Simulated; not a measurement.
# The vacancy V_Li in LiF (Fm-3m) at charge −1, part 2 of 2

How does the lattice of LiF (Fm-3m) respond to V_Li at charge −1, and which states lie at the filling edge? The model is a cell of 64 host atoms with 1 Li taken out.

Plane-wave PAW DFT, PBEsol; relaxation and single points of a defect supercell at fixed charge in a uniform background.

So far: The structure; Relaxation, PBEsol.

## 3. Single point on the relaxed structure

Level of this step: plane-wave PAW DFT, PBEsol; single point of a charged defect supercell on the structure relaxed with PBEsol; PAW set soft_1.

The relaxed structure is kept and the sampling changed to a 2×2×2 shifted mesh. This run also reports how far each state near the gap is spread.

The sampling is now a 2×2×2 shifted mesh.

qm1.point/input.yaml

```yaml
crystal:
  checkpoint: "../qm1.relax.run"
  host: checkpoint
total_charge: -1
basis:
  ecutwfc: 420
  xc_grid: 2
hamiltonian:
  xc: pbesol
  pseudopotentials: { kind: paw, paw: { folder: soft_1 }, xc_functional: pbe }
kpoints:
  mp_grid: { grid: [2, 2, 2], shift: [0.5, 0.5, 0.5] }
scf:
  occupations: { method: fermi_dirac, width: 0.01 }
  max_iter: 60
output:
  forces: true
  eigenvalues: true
  charged_corrections:
    epsilon: 2.09
    static_epsilon: 9.46
    defect_position: [0.5, 0.5, 0.5]
  eigenstates: { localisation: true }
  populations: true
  band_densities: [{ bands: [v1, v1] }, { bands: [c1, c1] }]
  write_density: true
  write_potential: true
  volumetric_format: npy
checkpoint:
  read: "../qm1.relax.run"
  write: "../qm1.point.run"
  compress: false
  write_wavefunctions: false
  write_every: 100000
```

Started as:

```
dft run input.yaml --threads 4 --pin off --max-ram 7536MiB --backend cpu --events-out ev --progress --plain --runs-dir out
```

Numbers of over 12 decimals in the logs are rounded to 6 here.

The program printed:

```text
[...]
crystal.checkpoint: the structure is that of <dir>, a `relax` run, at its step 4: its result, under pbesol at a charge of -1 e; 63 atoms read, 0 with a starting moment; crystal.structure_sha256 for this input is
[...]
Crystal: 63 atoms, lattice volume = 514.534 Å³
Basis set: ecut = 420 eV, 10059 PW (Γ), exchange–correlation on 108×108×108 points (8 copies of the dense FFT grid, shifted against one another)
Bands: 222, of which v1, the nominal top of the filled ones, is band 159 counted from 1 (158 counted from 0)
Symmetry: 1 space group operations
[...]
k-points: 4 of 8 (time reversal used)
[...]
SCF iter   4: F=-31999.264742 eV  HF=-31999.264742 eV  |F-HF|=4.51e-9  |Δ(HF+E_count)|=   1.18e-7  Δρ=5.43e-6  dr2=9.57e-8  ethr=3.14e-11  ⟨swp⟩=8.8  Hψ=5303  notcnv=0
SCF 1 converged in 4 iterations: F = -31999.264742 eV  dr2 = 9.57e-8
[...]
SCF converged after 4 iterations
Free energy (F): -31999.264742 eV
[...]
Internal energy: -31999.264742 eV  (E = F + TS)
E sigma→0 (E₀):  -31999.264742 eV
Fermi energy:    5.643553 eV
[...]
--- Forces (eV/Å), atoms counted from 1 ---
  atom   1  Li     0.00082563     0.00157020     0.00103007
  atom   2  Li    -0.00345894    -0.00426599    -0.00133303
  [... 28 atoms left out ...]
  atom  31  F      0.00791754     0.00049022     0.00117584
  [... 14 atoms left out ...]
  atom  46  F      0.00309020     0.00511880     0.00098876
  [... 3 atoms left out ...]
  atom  50  Li    -0.00171853     0.00270134    -0.00166213
  atom  51  Li     0.00632668    -0.00053784    -0.00662897
  [... 1 atom left out ...]
  atom  53  F      0.00130125    -0.00048294     0.00713648
  [... 4 atoms left out ...]
  atom  58  Li     0.00281682     0.00227417     0.00294831
  atom  59  Li     0.00283970     0.00185863    -0.00244294
  atom  60  F      0.00176303    -0.00199071    -0.00663112
  atom  61  F      0.00269488    -0.00801084    -0.00170006
  atom  62  F     -0.00455694     0.00076148     0.00129166
  [... 1 atom left out ...]
  max |Σ_I F_I| component: 8.40e-5 eV/Å
--- Charged-cell corrections in eV (Makov–Payne, q = -1.000 e, ε = 2.090 of the electrons, 9.460 with the ions) ---
[...]
E_corr1          = +1.219764  (monopole, q²α_M/2εL)
  F Makov-Payne    = n/a  (the rows are of the electrons' constant alone; dft place-levels tells what screens the charge)
[...]
--- Band table (eV) ---
[...]
[... further k-points left out ...]
--- Löwdin populations: 63 sites ---
  site symbol       q [e]
     0     Li      2.2238
     1     Li      2.2234
  [... 28 atoms left out ...]
    30      F      7.7309
  [... 14 atoms left out ...]
    45      F      7.7309
  [... 3 atoms left out ...]
    49     Li      2.2215
    50     Li      2.2214
  [... 1 atom left out ...]
    52      F      7.7309
  [... 4 atoms left out ...]
    57     Li      2.2215
    58     Li      2.2215
    59      F      7.7309
    60      F      7.7309
    61      F      7.7309
  [... 1 atom left out ...]
  spilling = 0.005991 (of n_electrons = 318.000000)
--- Band densities, each state counted as filled ---
  window                                       electrons  max residual (eV)  cut levels
  bands: [v1, v1]                               2.000000             3.2e-9           4
  bands: [c1, c1]                               2.000000             5.1e-5           0
```

Elapsed: 33 s, on 4 threads of Arm Neoverse V1, shared host; peak memory 2.2 GiB; 2.1 min of CPU time.

Reading the cycles: dr2 is the Hartree energy of the density residual (eV), the measure of convergence; HF is the Harris–Foulkes estimate of the energy, which meets the free energy F at convergence.

Under PBEsol at a 2×2×2 shifted mesh the largest force component on this structure is 0.01 eV/Å.

States next to the filling edge at the first k-point, on the run's own zero (eigenstates.tsv). The participation number counts the atoms that a state is spread over, of 63; bands count from 0.

```
spin  band  energy (eV)  occupation  participation  largest share on  share
both   153        0.728        2.00           12.8               F60   0.11
both   154        0.781        2.00           27.6               F30   0.04
both   155        0.904        2.00           22.7               F46   0.09
both   156        0.904        2.00           22.7               F31   0.10
both   157        0.945        2.00           11.6               F60   0.14
both   158        0.945        2.00           11.6               F62   0.17
both   159       10.335        0.00           62.7               Li1   0.02
both   160       11.329        0.00           49.9               Li1   0.03
both   161       11.392        0.00           52.3               F15   0.03
both   162       11.393        0.00           52.3               F37   0.03
both   163       11.534        0.00           57.5               Li1   0.03
```

Under PBEsol at the first k-point of a 2×2×2 shifted mesh, the highest filled state is spread over 12 of 63 atoms, and the lowest empty one, 9.39 eV above it, is spread over 63 of 63 atoms.

Löwdin populations of the atoms near the centre, and their excess over far atoms of the same element, which can also hold differences between inequivalent host sites (the log counts sites from 0):

```
atom  distance from the centre (Å)  electrons  excess
 F62                          2.11      7.731   0.008
 F53                          2.11      7.731   0.008
 F61                          2.11      7.731   0.008
 F46                          2.12      7.731   0.008
 F60                          2.12      7.731   0.008
 F31                          2.12      7.731   0.008
Li51                          2.74      2.221  -0.002
Li59                          2.74      2.221  -0.002
```

Smooth density of the highest filled band in the ac plane at fractional y = 0.500, through the centre, with atoms of Li and F within 0.45 Å of it.

Ten steps, logarithmic in the rise over the least value, from '0' (0.00 Å⁻³) to '9' (0.41 Å⁻³), each cell a mean:
```
0012455210001014653100
1001232101221112321100
1100111012453101111011
4210000014786210000113
6421000014896210000135
6421000014896210000136
5310000014785210000124
2101111112343111111011
1012222211111112222110
1125656421000136666311
1036999521000148998520
1136888521000137887420
0013434311111124444210
1101111111222111111101
3210000013564210000013
6411000014896210000135
6421000013895210000136
5310000014896210000124
2110011013664200110012
1101122101332101221001
0011344210101013442100
0012566310111125663110
```
Columns run along a (8.0 Å), rows up along c (8.0 Å). Atoms in or near the plane, at fractional coordinates: Li at (0.00, 0.00), Li at (0.26, 0.26), F at (0.00, 0.25), F at (0.25, 0.00), Li at (0.00, 0.50), Li at (0.26, 0.74), F at (0.00, 0.75), F at (0.24, 0.50), Li at (0.50, 0.00), Li at (0.74, 0.26), F at (0.50, 0.24), F at (0.75, 0.00), Li at (0.74, 0.74), F at (0.50, 0.76) and more.

Smooth density of the lowest empty band in the ac plane at fractional y = 0.500, through the centre, with atoms of Li and F within 0.45 Å of it.

Ten steps, logarithmic in the rise over the least value, from '_' (0.06 × 1e-2 Å⁻³) to '@' (3.74 × 1e-2 Å⁻³), each cell a mean:
```
++----..**%%##__----==++--==..==%%%%------==
--==++--..--..::====--::--==--..::::::====--
::--++++==----====--::..--======--==++++==--
==..==++++========..==++::::====--==++==::--
@@**::========--::::%%@@**__----==--==--::%%
@@**..==--****::::::%%@@**__::==**==------%%
**::--==----------..--==..--==--==--====..==
..--======----==++==--::--==++==::--====--..
--====--..__..==++++++++++++==::____::======
------..==**++..==++****++++--..****::------
**--::::##@@%%__==++******++::++@@@@++..::++
++----..**%%**__==++******++----%%%%==::--==
--====--..--..--++++++++++++==..::::..====--
--======--::--==++++======++++--::::======--
::__--====::::====--____..====--::--====::__
%%++::==--++++::--..##%%==..----**====--..##
@@**..==--++++::::--%%@@**__----**====----%%
##----++==----==--..**##==..==----==++==..**
..::==++++========::......==========++++--..
--==++==--..::--====--::--====::..::==++++--
----==::==**++__====------==::::****..--==--
**----..##@@%%..----++**----__**@@@@==::--++
```
Columns run along a (8.0 Å), rows up along c (8.0 Å). Atoms in or near the plane, at fractional coordinates: Li at (0.00, 0.00), Li at (0.26, 0.26), F at (0.00, 0.25), F at (0.25, 0.00), Li at (0.00, 0.50), Li at (0.26, 0.74), F at (0.00, 0.75), F at (0.24, 0.50), Li at (0.50, 0.00), Li at (0.74, 0.26), F at (0.50, 0.24), F at (0.75, 0.00), Li at (0.74, 0.74), F at (0.50, 0.76) and more.

Valence density in the ac plane at fractional y = 0.500, through the centre, with atoms of Li and F within 0.45 Å of it. It is the smooth field of the valence electrons, not physical close to the nuclei.

Values in units of 1e0 e/Å³, 12 rows by 16 columns, each cell a mean:
```
1.9 0.2 0.5 3.3 4.4 0.9 0.1 1.1 2.0 0.2 0.4 2.9 4.5 1.0 0.1 1.1
0.6 0.2 0.1 0.2 0.2 0.1 0.2 0.8 1.0 0.3 0.1 0.2 0.2 0.1 0.1 0.5
7.6 1.5 0.2 1.4 3.6 0.4 0.6 5.8 8.6 1.5 0.2 2.4 2.8 0.2 0.6 5.1
4.3 0.9 0.1 1.1 2.8 0.3 0.3 2.2 3.1 0.7 0.2 1.9 2.2 0.2 0.4 2.9
0.3 0.1 0.2 0.5 0.5 0.2 0.1 0.1 0.1 0.1 0.1 0.4 0.6 0.3 0.1 0.2
3.8 0.4 1.0 6.5 6.1 0.8 0.1 0.0 0.0 0.0 0.3 3.5 8.1 2.4 0.3 2.1
2.0 0.2 0.7 4.1 3.8 0.6 0.1 0.0 0.0 0.0 0.2 2.2 5.0 1.6 0.2 1.1
0.6 0.2 0.1 0.3 0.3 0.1 0.1 0.3 0.3 0.1 0.1 0.2 0.3 0.1 0.1 0.4
7.2 1.4 0.2 1.9 4.7 0.5 0.5 4.1 5.9 1.1 0.2 3.2 3.7 0.2 0.6 4.8
4.8 1.0 0.1 0.6 1.6 0.2 0.5 4.3 6.2 1.1 0.2 1.1 1.3 0.1 0.5 3.2
0.3 0.1 0.1 0.5 0.6 0.2 0.1 0.3 0.4 0.2 0.1 0.5 0.6 0.2 0.1 0.2
3.9 0.4 0.7 5.3 7.2 1.3 0.2 2.3 3.9 0.3 0.5 4.8 7.6 1.6 0.2 2.2
```
Columns run along a (8.0 Å), rows up along c (8.0 Å). Atoms in or near the plane, at fractional coordinates: Li at (0.00, 0.00), Li at (0.26, 0.26), F at (0.00, 0.25), F at (0.25, 0.00), Li at (0.00, 0.50), Li at (0.26, 0.74), F at (0.00, 0.75), F at (0.24, 0.50), Li at (0.50, 0.00), Li at (0.74, 0.26), F at (0.50, 0.24), F at (0.75, 0.00), Li at (0.74, 0.74), F at (0.50, 0.76) and more.

From the caveats of place-levels on the PBEsol run of this state at a 2×2×2 shifted mesh, each cut to its opening words:

- charge −1: it parts from the run at its places by a charge that spreads by about 2.6 Å along one vector (1.4 Å or more is wide), by its potential at epsilon 2.09, taken [...]

## 4. Outcome

| Property | Result |
| --- | --- |
| charge | −1 |
| total moment | none, the run has no spin polarisation |
| energy gained in the first finished relaxation of this state as set up | 1.14 eV, from the randomly displaced start |
| largest displacement from the ideal sites | 0.11 Å |
| atoms nearest to the centre | F 2.11, F 2.11, F 2.11, F 2.12, F 2.12, F 2.12 Å |
| highest filled state at the first k-point | spread over 12 of 63 atoms |
| lowest empty state at the first k-point | 9.39 eV above it, spread over 63 of 63 atoms |

At charge −1 the cell relaxes by 1.14 eV from its start (a figure that depends in part on that start) in its first finished relaxation; after the last one (PBEsol) atoms stand up to 0.11 Å from the ideal sites; at the first k-point the highest filled state is spread over 12 of 63 atoms and the lowest empty one lies 9.39 eV above it. place-levels (PBEsol) holds charge −1 at 0 μB, and puts (0/−1) at 0.26 eV above the valence top, with a gap of 9.06 eV. The energy fell by 1.136 eV from the randomly displaced start; against the sites as typed, F61 ends farthest off, by 0.11 Å, once the mean shift is taken out. Against a neutral run at the same places, place-levels reads the difference in charge as wide (2.61 Å where it is widest against the cell, wide from 1.39 Å); the carrier so read can be that of either run. Keep in mind: the images are only 8.0 Å apart; PBEsol makes the gap too small and tends to spread out bound carriers.

[Logs are printed without paths, hosts, clocks, repeated set-up lines and the standing remarks that a program may print on its own settings, such as how far it seeks lower states.]

[Hosts, paths, dates, database ids (printed as entryN), source tags and the programs' standing remarks are cut or masked in the printed files.]

[A defect's name tells the site on which it was built; relaxed atoms can leave that site.]

[For some hosts the program warned that the k-mesh of the response run may be too coarse for force constants and the static dielectric constant; such warnings are not shown here.]
